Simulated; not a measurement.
# Static dielectric constant and longitudinal phonon frequencies of Mg₂TeS (R3m) normal to the c axis

The static dielectric constant of a polar semiconductor determines how well charged defects are screened. Its longitudinal optical frequencies set the energies carriers exchange with the lattice through polar scattering. The question here is what both are for Mg₂TeS in the space group R3m, with the field normal to c, and whether each of the three infrared-active modes may be treated by itself.

The starting structure came from the Materials Project, a database of computed crystals, and it need not be the stable polymorph. All material data below are computed.

| quantity | symbol | value | unit | origin |
| --- | --- | --- | --- | --- |
| volume of the primitive cell | $\Omega$ | 108.11 | Å³ | computed [1] |
| electronic dielectric constant along this axis | $\varepsilon_\infty$ | 5.118 | – | computed [1] |
| transverse frequency of polar mode 1 | $\omega_1$ | 55.69 | cm⁻¹ | computed [1] |
| oscillator strength of mode 1, the squared mode charge (Σ Z* e/√M)² | $S_1$ | 2.7×10⁻⁴ | e²/u | computed [1] |
| transverse frequency of polar mode 2 | $\omega_2$ | 265.5 | cm⁻¹ | computed [1] |
| oscillator strength of mode 2, the squared mode charge (Σ Z* e/√M)² | $S_2$ | 0.1042 | e²/u | computed [1] |
| transverse frequency of polar mode 3 | $\omega_3$ | 285.2 | cm⁻¹ | computed [1] |
| oscillator strength of mode 3, the squared mode charge (Σ Z* e/√M)² | $S_3$ | 0.3348 | e²/u | computed [1] |

[1] Computed: unnamed code, DFT PBEsol+D4, scalar-relativistic, plane waves, PAW.

Constants: $e$ = 1.6022×10⁻¹⁹ C; $u$ = 1.6605×10⁻²⁷ kg; $e^2/4\pi\varepsilon_0$ = 14.4 eV Å; $c$ = 2.9979×10⁸ m/s.

The runs behind the computed values (settings):

| task | program | k mesh | cutoff | occupations | volume an atom (Å³) | gap on the mesh (eV) |
| --- | --- | --- | --- | --- | --- | --- |
| phonons by linear response | unnamed code | 9×9×9 | 420 eV | fixed | 27.029 | 1.42 |

## A student's solution

*This solution contains an error, which the tutor's comments below take up.*

Each mode adds $\Omega_j^2/\omega_j^2$ to the dielectric constant, with $\Omega_j^2=KS_j/\Omega$. The table gives $e^2/4\pi\varepsilon_0=14.4$ eV Å, so

$$K=\frac{14.400\times1.6022\times10^{-19}}{(1.6605\times10^{-27}\times10^{-20})\,(2\pi\times2.9979\times10^{8}\times100)^2}=3.9160\times10^{6}\ \text{cm}^{-2}\,\text{Å}^3\,u/e^2 .$$

The three modes together then add about 0.2, and $\varepsilon(0)\approx5.3$. The strongest mode, taken alone, has its longitudinal frequency only about 4 cm⁻¹ above the transverse one. The crystal is hardly polar, and the modes can be treated separately.

## Tutor's comments: the missing 4π

The conversion needs $e^2/\varepsilon_0$, which is $4\pi$ times the tabulated $e^2/4\pi\varepsilon_0$. The solution used the Gaussian constant in an SI formula and dropped the $4\pi$, so the ionic part of $\varepsilon(0)$ came out some twelve times too small.

A check of units cannot find this, because $4\pi$ has none. An estimate can. With $\varepsilon_0\approx8.9\times10^{-12}$ F/m, $e^2/\varepsilon_0$ is about $1.8\times10^2$ eV Å, not 14. The physics also gives a warning: a strength of 0.33 $e^2/u$ with a reduced mass of roughly 15 $u$ means a charge near $2e$. Divalent ions seldom add as little as 0.2 to a dielectric constant.

## Three oscillators in one macroscopic field

Let atom $\kappa$ have mass $M_\kappa$, Born charge $eZ^*_\kappa$ and displacement $u_\kappa$ along the field $E$. For small displacements, in the harmonic approximation and without damping,

$$M_\kappa\ddot u_\kappa=-\sum_{\kappa'}C_{\kappa\kappa'}u_{\kappa'}+eZ^*_\kappa E .$$

All atoms lie on threefold axes, so a field normal to c drives no motion along c. Insert $u_\kappa=\sum_j a_{\kappa j}Q_j/\sqrt{M_\kappa}$, where the $a_{\kappa j}$ are the orthonormal eigenvectors at $E=0$. Multiplying by $a_{\kappa j}/\sqrt{M_\kappa}$ and summing over $\kappa$ gives

$$\ddot Q_j=-\omega_j^2Q_j+p_jE,\qquad p_j=e\sum_\kappa\frac{Z^*_\kappa a_{\kappa j}}{\sqrt{M_\kappa}} .$$

The strength $S_j$ is $p_j^2$ in units of $e^2/u$. At frequency $\omega$ the response is $Q_j=p_jE/(\omega_j^2-\omega^2)$. The polarisation is

$$P=\varepsilon_0(\varepsilon_\infty-1)E+\frac1\Omega\sum_jp_jQ_j ,$$

where $\Omega$ without an index is the cell volume. The electronic part is taken as constant, since phonon energies of a few hundredths of an eV lie far below the gap. From $D=\varepsilon_0E+P=\varepsilon_0\varepsilon E$,

$$\varepsilon(\omega)=\varepsilon_\infty+\sum_j\frac{\Omega_j^2}{\omega_j^2-\omega^2},\qquad \Omega_j^2=\frac{p_j^2}{\varepsilon_0\Omega}=\frac{S_je^2}{\varepsilon_0\Omega u},$$

with $S_j$ in the last form a pure number. The static constant is $\varepsilon(0)$, for a cell of fixed shape.

In a longitudinal wave $D$ is parallel to the wave vector. Without free charge its divergence vanishes, so $D=0$ while $E\neq0$, and therefore $\varepsilon(\omega_L)=0$. Setting $D=0$ also gives $E=-\sum_kp_kQ_k/(\varepsilon_0\varepsilon_\infty\Omega)$, and the equations of motion become

$$\omega_L^2Q_j=\omega_j^2Q_j+\sum_k\frac{\Omega_j\Omega_k}{\varepsilon_\infty}Q_k ,$$

where $\Omega_j$ carries the sign of $p_j$. Dropping the terms with $k\ne j$ leaves the isolated-mode formula

$$\omega_L^2=\omega_j^2+\frac{\Omega_j^2}{\varepsilon_\infty}.$$

This is first-order perturbation theory. It requires $\Omega_j^2/\varepsilon_\infty$ to be small beside the spacing of the squared transverse frequencies.

## Where the zeros lie

The derivative $d\varepsilon/d(\omega^2)=\sum_j\Omega_j^2/(\omega_j^2-\omega^2)^2$ is positive. Between two poles $\varepsilon$ therefore climbs from $-\infty$ to $+\infty$ and crosses zero once. Above the last pole it climbs from $-\infty$ to $\varepsilon_\infty$ and crosses once more.

With $x=\omega^2$, multiplying $\varepsilon$ by $\prod_j(\omega_j^2-x)$ gives a cubic whose roots are the $\omega_{Lj}^2$:

$$\varepsilon_\infty\prod_j(\omega_j^2-x)+\sum_j\Omega_j^2\prod_{k\ne j}(\omega_k^2-x)=\varepsilon_\infty\prod_j(\omega_{Lj}^2-x).$$

The coefficients of $x^2$ and the values at $x=0$ give

$$\sum_j\omega_{Lj}^2=\sum_j\omega_j^2+\sum_j\frac{\Omega_j^2}{\varepsilon_\infty},\qquad \prod_j\frac{\omega_{Lj}^2}{\omega_j^2}=\frac{\varepsilon(0)}{\varepsilon_\infty}.$$

The second is the generalised Lyddane-Sachs-Teller relation. It holds for any strengths, so it would not have exposed the missing $4\pi$.

## The working with the correct factor

The elementary charge turns eV into J, $10^{-20}$ turns Å² into m², and the factor 100 turns m/s into cm/s:

$$K=\frac{e^2}{\varepsilon_0\,u\,\text{Å}^3(2\pi c)^2}=\frac{4\pi\times14.400\times1.6022\times10^{-19}}{(1.6605\times10^{-27}\times10^{-20})\,(2\pi\times2.9979\times10^{8}\times100)^2}=4.9210\times10^{7}\ \text{cm}^{-2}\,\text{Å}^3\,u/e^2 .$$

The squared ionic plasma frequencies, $\Omega_j^2=KS_j/\Omega$, are

$$\Omega_1^2=\frac{4.9210\times10^{7}\times2.7\times10^{-4}}{108.11}=122.9\ \text{cm}^{-2},$$

$$\Omega_2^2=\frac{4.9210\times10^{7}\times0.1042}{108.11}=47430\ \text{cm}^{-2},$$

$$\Omega_3^2=\frac{4.9210\times10^{7}\times0.3348}{108.11}=1.524\times10^{5}\ \text{cm}^{-2}.$$

The static constant follows:

$$\varepsilon(0)=5.118+\frac{122.9}{55.69^2}+\frac{47430}{265.5^2}+\frac{1.524\times10^{5}}{285.2^2}=5.118+0.03963+0.6729+1.874=7.704 .$$

The strongest mode taken alone gives

$$\omega_{L3}^{\rm alone}=\sqrt{285.2^2+\frac{1.524\times10^{5}}{5.118}}=333.3\ \text{cm}^{-1}.$$

For the coupled modes, $\varepsilon(\omega)$ is evaluated on both sides of each expected zero.

ε(ω) a little below and above each zero (arithmetic):

| zero | ω below (cm⁻¹) | ε | ω above (cm⁻¹) | ε |
| --- | --- | --- | --- | --- |
| 1 | 55.790 | −3.2543 | 55.870 | 1.6502 |
| 2 | 268.25 | −10.952 | 270.61 | 6.5963 |
| 3 | 341.93 | −0.18836 | 345.93 | 0.17633 |

Each bracket is halved repeatedly, keeping the half in which $\varepsilon$ changes sign, until the fourth figure is settled. The zeros are $\omega_{L1}=55.83$, $\omega_{L2}=269.4$ and $\omega_{L3}=343.9$ cm⁻¹. The Lyddane-Sachs-Teller product checks the root search:

$$5.118\left(\frac{55.83}{55.69}\times\frac{269.4}{265.5}\times\frac{343.9}{285.2}\right)^2=7.700 ,$$

which agrees with $\varepsilon(0)$ within the rounding of the frequencies.

## What the shared field does to the upper two modes

| quantity | model | reference value | unit | model less reference |
| --- | --- | --- | --- | --- |
| strongest mode taken alone, against the diagonalisation of the dynamical matrix with the macroscopic field (longitudinal mode next above it) | 333.3 | 343.9 (a) | cm⁻¹ | −11 (−3.1 %) |
| highest zero of ε(ω), against the diagonalisation of the dynamical matrix with the macroscopic field | 343.9 | 343.9 (a) | cm⁻¹ | 0 (+0.0 %) |
| static dielectric constant, against the relaxed-ion tensor of the same run | 7.704 | 7.704 (a) | – | 0 (+0.0 %) |

(a) Full calculation, as in [1].

The reference is the same density-functional run, not a measurement. The agreement of the highest zero and of $\varepsilon(0)$ confirms only units and bookkeeping, since the program solves equivalent equations.

The isolated mode falls 11 cm⁻¹ short, and the cause is shown by the calculation: restoring the shared field removes the whole miss. For mode 3, $\Omega_3^2/\varepsilon_\infty$ is about $3\times10^4$ cm⁻², while its squared frequency lies only about $1\times10^4$ cm⁻² above that of mode 2. The condition for the isolated formula is thus violated. The error stays near 3 % because the squared transverse frequency already makes up most of the squared longitudinal one, and because mode 3 holds most of the strength.

Mode 2 fares worse. The isolated formula satisfies the same sum rule as the exact roots, so what it takes from the highest squared frequency it must give to the lower ones. Mode 1 is too weak to take much of it, which leaves mode 2 roughly 13 cm⁻¹ too high. Its true zero is only 3.9 cm⁻¹ above the transverse frequency, so the isolated shift is some four times too large. For mode 1 the error is a small fraction of a wavenumber. Separate treatment is therefore tolerable for the top frequency and for mode 1, but useless for the splitting of mode 2.

Against a real crystal, the inputs matter more than the algebra. Semilocal functionals tend to overestimate $\varepsilon_\infty$; an excess of 10 % would raise $\varepsilon(0)$ by about 0.5 and lower the highest longitudinal frequency by roughly 5 cm⁻¹. An error of 3 % in $\omega_3$ would change $\varepsilon(0)$ by about 0.1. The soft mode 1, often the main worry in such a sum, carries so little charge here that its frequency hardly matters. In the other direction, R3m allows piezoelectricity, and the strain of a free crystal would add to the constant measured at low frequency.

Wall times in the study that this comes from, which may hold more runs than are used here (PBEsol+D4, Mg2TeS, 4 atoms, k-mesh 9×9×9, cutoff 420 eV), all on 2 threads of Intel Xeon Platinum 8375C at 2.90GHz (Ice Lake), shared host:

| run | runs | wall time |
| --- | --- | --- |
| cell relaxation | 2 | 15 to 40 s each |
| DFPT phonons | 1 | 6.1 min |
